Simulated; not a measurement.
# Vibrations at H_i in Li9S3N (Pm-3m)

Which modes are local to H_i in Li9S3N (Pm-3m), and how do they shift with mass?

Calculated with an electronic-structure code; plane-wave PAW DFT, PBEsol; finite-displacement force constants among the atoms nearest to a defect, the others at rest.

### Step 1. The starting structure

The cell holds 105 atoms: 72 Li, 24 S, 8 N and 1 H. Its edges and angles: a = 10.909 Å, b = 10.909 Å, c = 10.909 Å, α = 90.0°, β = 90.0°, γ = 90.0°. It derives from Li9S3N (space group Pm-3m). Nearest the centre at fractional (0.673, 0.673, 0.441): H105 at 1.17 Å, Li87 at 1.30 Å, S101 at 1.37 Å, Li93 at 2.23 Å, Li85 at 2.49 Å, Li79 at 2.63 Å, Li86 at 2.71 Å, N104 at 2.74 Å. The cell carries charge +1.

The cell's shortest repeat is 10.9 Å.

### Step 2. Vibrational modes, charge +1

Displacing only the atoms next to the defect is far cheaper than the whole cell and serves for modes that stay there; each atom costs up to six self-consistent solves.

The 6 atoms nearest to the defect's light atom are displaced in turn, the others stay at rest.

The input, phon.qp1/input.yaml:

```yaml
crystal:
  lattice:
    - [10.90945604, 0.0, 0.0]
    - [0.0, 10.90945604, 0.0]
    - [0.0, 0.0, 10.90945604]
  atoms:
    - { symbol: Li, position: [0.3915247866, 0.10757919881, 0.39038375162] }
    - { symbol: Li, position: [0.11010567386, 0.1072606504, 0.10774602979] }
    - { symbol: Li, position: [0.39148369917, 0.39057544872, 0.39039226575] }
    - { symbol: Li, position: [0.11010507544, 0.39090233871, 0.10776930705] }
    - { symbol: Li, position: [0.39145252746, 0.10712195604, 0.10777185104] }
    - { symbol: Li, position: [0.39144690724, 0.39104311949, 0.10778804915] }
    - { symbol: Li, position: [0.25045286628, 0.24905542014, 0.24897795253] }
    - { symbol: Li, position: [0.10967226094, 0.39077142152, 0.39060688061] }
    - { symbol: Li, position: [0.10966842686, 0.10741457314, 0.39061652816] }
    - { symbol: S, position: [0.25086495155, 0.24909726211, -0.00061982298] }
    - { symbol: S, position: [0.00151519158, 0.24908933453, 0.24916510132] }
    - { symbol: S, position: [0.2507484605, -0.00264309279, 0.24984608263] }
    - { symbol: "N", position: [0.00110355839, -0.00120108581, -0.00060154096] }
    - { symbol: Li, position: [0.39144887336, 0.10710712938, 0.89102324915] }
    - { symbol: Li, position: [0.1096738558, 0.10745355412, 0.60816577722] }
    - { symbol: Li, position: [0.39144450822, 0.39103882484, 0.89106011325] }
    - { symbol: Li, position: [0.10966809251, 0.39074079747, 0.60815961173] }
    - { symbol: Li, position: [0.39149533198, 0.10760428978, 0.60841189014] }
    - { symbol: Li, position: [0.39149131116, 0.39055676035, 0.60840558868] }
    - { symbol: Li, position: [0.25044911973, 0.24907765127, 0.74983916347] }
    - { symbol: Li, position: [0.1100889919, 0.39089289706, 0.89105944945] }
    - { symbol: Li, position: [0.110098892, 0.10725391354, 0.89103513943] }
    - { symbol: S, position: [0.25068068724, 0.24910872338, 0.49939544676] }
    - { symbol: S, position: [0.00147202857, 0.24910943637, 0.74964077722] }
    - { symbol: S, position: [0.25074249469, -0.00264236319, 0.74896342756] }
    - { symbol: "N", position: [-0.00029544853, -0.00034912411, 0.49940367982] }
    - { symbol: Li, position: [0.39032137063, 0.60821901956, 0.39162362575] }
    - { symbol: Li, position: [0.10925970273, 0.60758707488, 0.10785065108] }
    - { symbol: Li, position: [0.39030892318, 0.88995540676, 0.39162863418] }
    - { symbol: Li, position: [0.10926265168, 0.89058073789, 0.1078432777] }
    - { symbol: Li, position: [0.39225013894, 0.60780986265, 0.10794547342] }
    - { symbol: Li, position: [0.39226499925, 0.8903625477, 0.10794817873] }
    - { symbol: Li, position: [0.24980648298, 0.74907274156, 0.24871787249] }
    - { symbol: Li, position: [0.10980144888, 0.89012776584, 0.39147019665] }
    - { symbol: Li, position: [0.10981751092, 0.60807639037, 0.39145918831] }
    - { symbol: S, position: [0.25077498691, 0.74906777956, -0.00061635011] }
    - { symbol: S, position: [-0.00283682455, 0.74909161829, 0.25168433097] }
    - { symbol: S, position: [0.25076077187, 0.50078330367, 0.2498531264] }
    - { symbol: "N", position: [0.00110820168, 0.49936011639, -0.0005845124] }
    - { symbol: Li, position: [0.39224956797, 0.60781001663, 0.89086702756] }
    - { symbol: Li, position: [0.10979830602, 0.6080567135, 0.60733564312] }
    - { symbol: Li, position: [0.39226673501, 0.89034844629, 0.89085891974] }
    - { symbol: Li, position: [0.10977843096, 0.89015453939, 0.60735100837] }
    - { symbol: Li, position: [0.39030149527, 0.60818660588, 0.60721528908] }
    - { symbol: Li, position: [0.39033059303, 0.88997421006, 0.60723814292] }
    - { symbol: Li, position: [0.24975181736, 0.74908462583, 0.750056902] }
    - { symbol: Li, position: [0.10925523141, 0.89056077435, 0.89095649785] }
    - { symbol: Li, position: [0.10925626268, 0.60759467901, 0.89096240383] }
    - { symbol: S, position: [0.25046991674, 0.74908201293, 0.4994567629] }
    - { symbol: S, position: [-0.00286486463, 0.74908699599, 0.74703479207] }
    - { symbol: S, position: [0.25074613871, 0.50075867519, 0.74897057625] }
    - { symbol: "N", position: [-0.00029583833, 0.49855879569, 0.49938441223] }
    - { symbol: Li, position: [0.89240131678, 0.11193356047, 0.39106712165] }
    - { symbol: Li, position: [0.60817498563, 0.10814928716, 0.10742729243] }
    - { symbol: Li, position: [0.89240668103, 0.38625700545, 0.39105019405] }
    - { symbol: Li, position: [0.60816713012, 0.39001885073, 0.10742483636] }
    - { symbol: Li, position: [0.89359159814, 0.10810264727, 0.10733268599] }
    - { symbol: Li, position: [0.89359436225, 0.39005963597, 0.10734467438] }
    - { symbol: Li, position: [0.7519299501, 0.24911633652, 0.24376638693] }
    - { symbol: Li, position: [0.60949079818, 0.3841645796, 0.39121191409] }
    - { symbol: Li, position: [0.60952936114, 0.11406870049, 0.3912289483] }
    - { symbol: S, position: [0.75083567676, 0.24910075955, -0.0006328279] }
    - { symbol: S, position: [0.49994495704, 0.24911851041, 0.24911791662] }
    - { symbol: S, position: [0.75088878437, 0.00114173534, 0.24890338333] }
    - { symbol: "N", position: [0.50059862107, -0.00138959695, -0.00059775587] }
    - { symbol: Li, position: [0.89358706911, 0.10809495818, 0.89147773944] }
    - { symbol: Li, position: [0.60951173807, 0.11407212064, 0.60763657203] }
    - { symbol: Li, position: [0.89358501045, 0.39006609616, 0.89149329885] }
    - { symbol: Li, position: [0.60949375407, 0.38414733151, 0.60759865038] }
    - { symbol: Li, position: [0.89240351326, 0.11192381714, 0.60771931929] }
    - { symbol: Li, position: [0.89240633101, 0.38624518196, 0.60769459823] }
    - { symbol: Li, position: [0.75194233028, 0.2490462502, 0.75497262833] }
    - { symbol: Li, position: [0.60817190176, 0.39001837934, 0.89139163811] }
    - { symbol: Li, position: [0.60817779211, 0.10815802557, 0.89137673429] }
    - { symbol: S, position: [0.75113855502, 0.24911985786, 0.49941021204] }
    - { symbol: S, position: [0.49993048021, 0.2491378618, 0.74970377331] }
    - { symbol: S, position: [0.75091340669, 0.00114452483, 0.7499084939] }
    - { symbol: "N", position: [0.50160265621, 8.716669e-05, 0.49941793489] }
    - { symbol: Li, position: [0.89495023931, 0.59862954073, 0.38463595681] }
    - { symbol: Li, position: [0.60923012828, 0.60666994701, 0.10698810904] }
    - { symbol: Li, position: [0.89493497993, 0.89954552279, 0.38465881214] }
    - { symbol: Li, position: [0.60924023134, 0.89149769904, 0.10696475206] }
    - { symbol: Li, position: [0.89267924896, 0.60657178209, 0.10714633179] }
    - { symbol: Li, position: [0.89267692313, 0.89158259031, 0.10712047246] }
    - { symbol: Li, position: [0.7513939024, 0.74908111856, 0.24037089231] }
    - { symbol: Li, position: [0.60465954781, 0.90412094451, 0.38144279412] }
    - { symbol: Li, position: [0.60473854779, 0.59418127883, 0.38161977137] }
    - { symbol: S, position: [0.75080204739, 0.74905555164, -0.00056324797] }
    - { symbol: S, position: [0.50479906531, 0.74905370568, 0.2526165363] }
    - { symbol: S, position: [0.75084071199, 0.49701117893, 0.24890197446] }
    - { symbol: "N", position: [0.50058802747, 0.49956063058, -0.0005801648] }
    - { symbol: Li, position: [0.89269539609, 0.60660952289, 0.89168780083] }
    - { symbol: Li, position: [0.60469428233, 0.59415272141, 0.61726844309] }
    - { symbol: Li, position: [0.89268920036, 0.89157504423, 0.891665535] }
    - { symbol: Li, position: [0.60471800482, 0.90409988964, 0.61733844864] }
    - { symbol: Li, position: [0.89494038977, 0.59862728666, 0.61414114602] }
    - { symbol: Li, position: [0.8948953122, 0.89953876917, 0.6141114005] }
    - { symbol: Li, position: [0.75137089281, 0.7491207131, 0.75851860284] }
    - { symbol: Li, position: [0.60924623692, 0.89151614331, 0.89183217245] }
    - { symbol: Li, position: [0.60923131092, 0.60669274776, 0.89185620631] }
    - { symbol: S, position: [0.75277126956, 0.74911718311, 0.49948285784] }
    - { symbol: S, position: [0.50478548294, 0.74906339968, 0.7462105815] }
    - { symbol: S, position: [0.75086432372, 0.49701325386, 0.74991690056] }
    - { symbol: "N", position: [0.50156198635, 0.49807785299, 0.49940476263] }
    - { symbol: H, position: [0.6256892586, 0.7493457821, 0.49947738813] }
  host:
    repeats: [2, 2, 2]
    atoms:
      - { symbol: Li, position: [0.78303726, 0.21696274, 0.78303726] }
      - { symbol: Li, position: [0.21696274, 0.21696274, 0.21696274] }
      # ... 11 more atoms of the perfect host
total_charge: 1
basis:
  ecutwfc: 420
  xc_grid: 2
hamiltonian:
  xc: pbesol
kpoints:
  mp_grid: { grid: [1, 1, 1] }
scf:
  occupations: { method: fermi_dirac, width: 0.01 }
  max_iter: 80
output: {}
checkpoint:
  read: "../qp1.relax_smeared.run"
  write: "../phon.qp1.run"
  compress: false
  write_wavefunctions: false
  write_every: 100000
phonons:
  supercell: [1, 1, 1]
  displaced_sites: [85, 86, 92, 94, 100, 104]
```

On the command line:

```sh
dft run input.yaml --threads 4 --pin off --max-ram 7536MiB --backend cpu --events-out ev --progress --plain --runs-dir out
```

Numbers of over 12 decimals in the logs are rounded to 6 here.

Output:

```text
[... repeated set-up lines and file paths are left out, and long positions are rounded to six places ...]
Engine: dft, x86_64-unknown-linux-gnu
Pseudopotentials: kind: paw
Pseudopotential: Li, paw, valence charge 3, recommended cutoff 420 eV (normal), Li.paw
Pseudopotential: S, paw, valence charge 6, recommended cutoff 420 eV (normal), S.paw
Pseudopotential: N, paw, valence charge 5, recommended cutoff 420 eV (normal), N.paw
Pseudopotential: H, paw, valence charge 1, recommended cutoff 420 eV (normal), H.paw
Functional definition: PBEsol
  exchange = pbesol_x
  correlation = pbesol_c
Crystal: 105 atoms, lattice volume = 1298.402 Å³
Basis set: ecut = 420 eV, 25413 PW (Γ), exchange–correlation on 150×150×150 points (8 copies of the dense FFT grid, shifted against one another)
Bands: 305, of which v1, the nominal top of the filled ones, is band 200 counted from 1 (199 counted from 0)
Symmetry: 1 space group operations
k-points: 1
Non-local potential: Li, projectors of the file, l = 0: 3, l = 1: 2, l = 2: 1
Non-local potential: S, projectors of the file, l = 0: 2, l = 1: 2, l = 2: 2
Non-local potential: N, projectors of the file, l = 0: 2, l = 1: 2, l = 2: 1
Non-local potential: H, projectors of the file, l = 0: 2, l = 1: 1
PAW form: soft (Blöchl's): semilocal exchange-correlation on the pseudo side does not see the compensation charge
PAW frozen core: S, regenerated for the run's functional, and the local potential with it (the file was generated under x = pbe(κ = 0.804, μ = 0.219515), c = pbe(β = 0.066725))
PAW frozen core: N, regenerated for the run's functional, and the local potential with it (the file was generated under x = pbe(κ = 0.804, μ = 0.219515), c = pbe(β = 0.066725))
PAW one-centre angular grid: Li, 110 points (default); XC on 64 Gauss nodes
PAW one-centre angular grid: S, 110 points (default); XC on 64 Gauss nodes
PAW one-centre angular grid: N, 110 points (default); XC on 64 Gauss nodes
PAW one-centre angular grid: H, 110 points (default); XC on 64 Gauss nodes
Initial density: read from a saved state, or passed on in memory by an earlier SCF of this step, an earlier step, the calling program or the single point that the run made first
Stability of the state it starts from, as read at its close in the unpolarized treatment: not read negative (Ritz values of 1 − χ₀K, real part plus size of imaginary part, from 1.1 to 1.3, by its mixing steps under no symmetry)
Initial wavefunctions: those read from a saved state, or passed on in memory by an earlier step or the calling program
Functional: x = pbesol(κ = 0.804, μ = 0.123457), c = pbesol(β = 0.046)
iter 1 solved again at ethr=1.00e-12 eV; its pass at ethr=3.10e-3 eV (dr2=5.04e-10 eV) is discarded
SCF iter   1: F=—  HF=-39010.343396 eV  |F-HF|=—  |Δ(HF+E_count)|=         —  Δρ=1.42e-7  dr2=4.05e-10  ethr=1.00e-12  ⟨swp⟩=2.0  Hψ=925  notcnv=0
preconditioner: auto → Resta (q_TF=auto, 2.242 Å⁻¹)  ε∞=3.5  [insulator: Δε(μ)=1.975 eV  Ē_g=10.404 eV  σ=0.010 eV  W_gap=1.00  n_scr=250 (ndim 8)  ℏωp=16.5 eV  f_vac=0.000  D(μ)=0.00/eV (n_scr^D=0)  ε∞_Penn≈3.5]
SCF iter   2: F=—  HF=-39010.343396 eV  |F-HF|=—  |Δ(HF+E_count)|=    0.00e0  Δρ=7.69e-8  dr2=1.38e-10  ethr=1.00e-12  ⟨swp⟩=1.0  Hψ=305  notcnv=0
SCF iter   3: F=-39010.343396 eV  HF=-39010.343396 eV  |F-HF|=1.46e-11  |Δ(HF+E_count)|=  1.46e-11  Δρ=1.79e-8  dr2=1.11e-11  ethr=1.00e-12  ⟨swp⟩=3.0  Hψ=701  notcnv=0
SCF 1 converged in 3 iterations: F = -39010.343396 eV  dr2 = 1.11e-11
[...]
SCF 2 converged in 7 iterations: F = -39010.343386 eV  dr2 = 1.08e-12
[...]
SCF 3 converged in 13 iterations: F = -39010.343382 eV  dr2 = 4.46e-19
[...]
SCF 4 converged in 7 iterations: F = -39010.343377 eV  dr2 = 1.06e-12
[...]
SCF 5 converged in 13 iterations: F = -39010.343387 eV  dr2 = 4.32e-19
[...]
SCF 6 converged in 7 iterations: F = -39010.343392 eV  dr2 = 1.08e-12
[...]
SCF 7 converged in 13 iterations: F = -39010.343377 eV  dr2 = 4.32e-19
[...]
SCF 8 converged in 7 iterations: F = -39010.343386 eV  dr2 = 9.14e-13
[...]
SCF 9 converged in 13 iterations: F = -39010.343382 eV  dr2 = 3.89e-19
[...]
SCF 10 converged in 7 iterations: F = -39010.343380 eV  dr2 = 8.70e-13
[...]
SCF 11 converged in 13 iterations: F = -39010.343384 eV  dr2 = 4.27e-19
[...]
SCF 12 converged in 7 iterations: F = -39010.343385 eV  dr2 = 9.21e-13
[...]
SCF 13 converged in 13 iterations: F = -39010.343385 eV  dr2 = 4.62e-19
[...]
SCF 14 converged in 7 iterations: F = -39010.343383 eV  dr2 = 1.10e-12
[...]
SCF 33 converged in 12 iterations: F = -39010.343333 eV  dr2 = 3.90e-18
[...]
SCF 34 converged in 7 iterations: F = -39010.343382 eV  dr2 = 1.48e-12
[...]
SCF 35 converged in 12 iterations: F = -39010.343385 eV  dr2 = 5.83e-18
[...]
SCF 36 converged in 7 iterations: F = -39010.343380 eV  dr2 = 1.93e-12
[...]
SCF 37 converged in 12 iterations: F = -39010.343394 eV  dr2 = 5.63e-18
SCF converged after 3 iterations
Free energy (F): -39010.343396 eV
Harris-Foulkes:  -39010.343396 eV  (|F-HF|=1.46e-11)
Internal energy: -39010.343396 eV  (E = F + TS)
E sigma→0 (E₀):  -39010.343396 eV
Fermi energy:    4.721427 eV
--- Per-component energies (eV) ---
  E_band       = -5943.670908
  E_kinetic    = 5261.899369
  E_local      = -12732.368737  (includes V_loc(G=0)·N_el)
  E_nonlocal   = -1334.386060
  E_hartree    = 3872.279851
  E_xc         = -3602.740635
  E_vxc        = -3770.588451  (∫ρ·V_xc dr)
  E_paw        = -16411.130338  (= ΣΔE_a)
  E_vpaw       = -1112.787754  (= ΣTr[D̂ρ^β])
  E_aug_tail   = 0.001013  (compensation charges beyond the density's cutoff)
  E_ewald      = -14065.609434
  E_core_change = 1.711574  (= ΣΔE_core)
  E_smearing   = -0.000000  (= −TS)
  E_closure    = 0.000000  (closes the sum)
  E_deformation_potential = 14.067355  (in the stress; not in F)
  Σ components = -39010.343396   (vs F -39010.343396, Δ=0.00e0)
--- Forces (eV/Å), atoms counted from 1 ---
  atom   1  Li    -0.00137590     0.00084477     0.00052496
  atom   2  Li    -0.00011259    -0.00001653     0.00048321
  [... 76 atoms left out ...]
  atom  79  Li     0.00042917     0.00087429     0.00226344
  [... 5 atoms left out ...]
  atom  85  Li    -0.00005003     0.00000393     0.00130466
  atom  86  Li     0.00063548    -0.00190241     0.00299265
  atom  87  Li    -0.00043928    -0.00099727     0.00003815
  [... 1 atom left out ...]
  atom  89  S     -0.00122003     0.00298503    -0.00520079
  atom  90  S      0.00153030    -0.00056711    -0.00263450
  [... 2 atoms left out ...]
  atom  93  Li     0.00070012    -0.00079299    -0.00002092
  [... 7 atoms left out ...]
  atom 101  S     -0.00127183    -0.00049356    -0.00291075
  [... 2 atoms left out ...]
  atom 104  N      0.00115955    -0.00085454     0.00074259
  atom 105  H      0.00057336    -0.00049331    -0.00048297
  max |Σ_I F_I| component: 1.71e-5 eV/Å
--- Band table (eV) ---
  k-point 0: bands = ["-41.5795", "-41.5785", "-41.5208", "-41.5194", [... 297 left out ...] "11.2789", "11.3228", "11.3538", "11.3859"]
--- Phonons: 36 displaced members + reference (amplitude 0.0025 Å, Σ member SCF iterations 356) ---
  symmetry images taken by strict's conditions (phonons.symmetry_images: auto; settled by no image being taken that strict refuses)
  force constants formed among 6 of 105 sites (Li 85, Li 86, Li 92, Li 94, S 100, H 104); the other 99 at rest. The modes move the named sites alone.
  the frequencies, the zero-point energy and the sums are of the block with the acoustic sum rule laid on its rows. Row sums over every site: 5.3e-5 eV/Å² at the most
  transpose residual: 2.7e-5 eV/Å²
  largest component of a force at the reference: 3.0e-3 eV/Å on a named site, 5.5e-3 eV/Å on a site at rest
  frequencies among the named sites at Γ of the cell (cm⁻¹): 146.56 153.97 176.81 230.22 253.80 272.42 361.56 374.99 399.68 408.48 425.70 427.12 442.38 466.10 482.16 551.20 588.91 2252.79
  unstable modes among the named sites: 0
  frequencies as built, with no sum rule (cm⁻¹): 146.55 153.97 176.81 230.21 253.80 272.42 361.56 374.99 399.68 408.48 425.70 427.13 442.38 466.10 482.16 551.20 588.92 2252.79
  zero-point energy: 0.521654 eV/cell   skipped modes (ω ≤ 0): 0
  not written: the harmonic force-constant file, the file of eigenvectors (these modes' are written with the force constants), the density of states and the dispersion, which are of every site
```

Wall time 2.7 min (4 threads of Intel Xeon 6975P-C (Granite Rapids), shared host); peak memory 1.7 GiB.

Reading the cycles: dr2 is the Hartree energy of the density residual (eV), the measure of convergence; HF is the Harris–Foulkes estimate of the energy, which meets the free energy F at convergence.

Frequencies (cm⁻¹): 147, 154, 177, 230, 254, 272, 362, 375, 400, 408, 426, 427, 442, 466, 482, 551, 589, 2253.

The highest modes, neighbours within 0.3 cm⁻¹ together, with the atoms that hold the largest share of the mass-weighted motion:

```csv
mode (cm⁻¹),modes,mostly on,share
2253,1,H105,0.97
589,1,H105,0.68
551,1,H105,0.66
482,1,4 Li atoms,1.00
466,1,4 Li atoms,0.96
442,1,4 Li atoms,1.00
427,1,4 Li atoms,1.00
426,1,4 Li atoms,1.00
408,1,4 Li atoms,1.00
400,1,4 Li atoms,0.92
375,1,4 Li atoms,1.00
362,1,4 Li atoms,0.79
```

Displacements in the mode at 2253 cm⁻¹, the longest set to 1:

```csv
atom,x,y,z
H105,-1.00,0.00,0.00
S101,0.03,0.00,0.00
```

The same force constants with one atom's mass changed (harmonic; one of equivalent atoms and modes; a selection: the three modes with most weight on each atom were tried, and rows pass where the shift fits the atom's share). 0.113 u is the muon, whose zero-point motion makes the harmonic value poor.

```csv
atom,mass (u),new mass (u),mode (cm⁻¹),with the new mass (cm⁻¹),old over new
H105,1.008,0.113,2253,6622,0.340
H105,1.008,2.014,2253,1619,1.392
H105,1.008,2.014,589,501,1.176
H105,1.008,2.014,551,468,1.177
H105,1.008,3.016,2253,1343,1.677
Li95,6.940,6.015,442,454,0.975
Li95,6.940,6.015,427,438,0.975
Li95,6.940,6.015,375,382,0.981
S101,32.060,33.968,177,172,1.028
S101,32.060,33.968,154,150,1.028
S101,32.060,33.968,147,142,1.029
```

### Step 3. Summary of results

| Property | Result |
| --- | --- |
| atoms displaced | 6 |
| highest modes | 2253, 589, 551, 482 cm⁻¹ |
| highest mode lies on | H105, share 0.97 |

What this shows: The highest mode among the displaced atoms lies at 2253 cm⁻¹, with a share of 0.97 on H105. More than 3 % above the host's highest zone-centre mode (586 cm⁻¹, from a linear-response run of the host's unit cell, which may be at another functional or a lower cutoff, so it is good to some per cent) lie 2253 cm⁻¹ (H105). A mode above the host's spectrum can't spread into the crystal, and holding atoms can only lower the highest mode, so that one is local unless the host has higher modes off the zone centre. In the relaxed cell the nearest neighbours of H105 are S101 at 1.39 Å, Li95 at 2.13 Å and Li86 at 2.14 Å. Deuterium moves the 2253 cm⁻¹ mode to 1619 cm⁻¹, a ratio of 1.392 against √2 = 1.414 for a hydrogen on a fixed wall. These values are harmonic: anharmonicity lowers a free stretch of hydrogen by some per cent, and for hydrogen in a short hydrogen bond or a bridge it is much larger. Limits: harmonic modes at zero temperature, the far atoms held, one cell of 105 atoms sampled at the zone centre, and PBEsol's own bond lengths, which move frequencies by a few per cent.

[Logs are printed without paths, hosts, clocks, repeated set-up lines and the standing remarks that a program may print on its own settings, such as how far it seeks lower states.]

[Hosts, paths, dates, database ids (printed as entryN), source tags and the programs' standing remarks are cut or masked in the printed files.]

[For some hosts the program warned that the k-mesh of the response run may be too coarse for force constants and the static dielectric constant; such warnings are not shown here.]
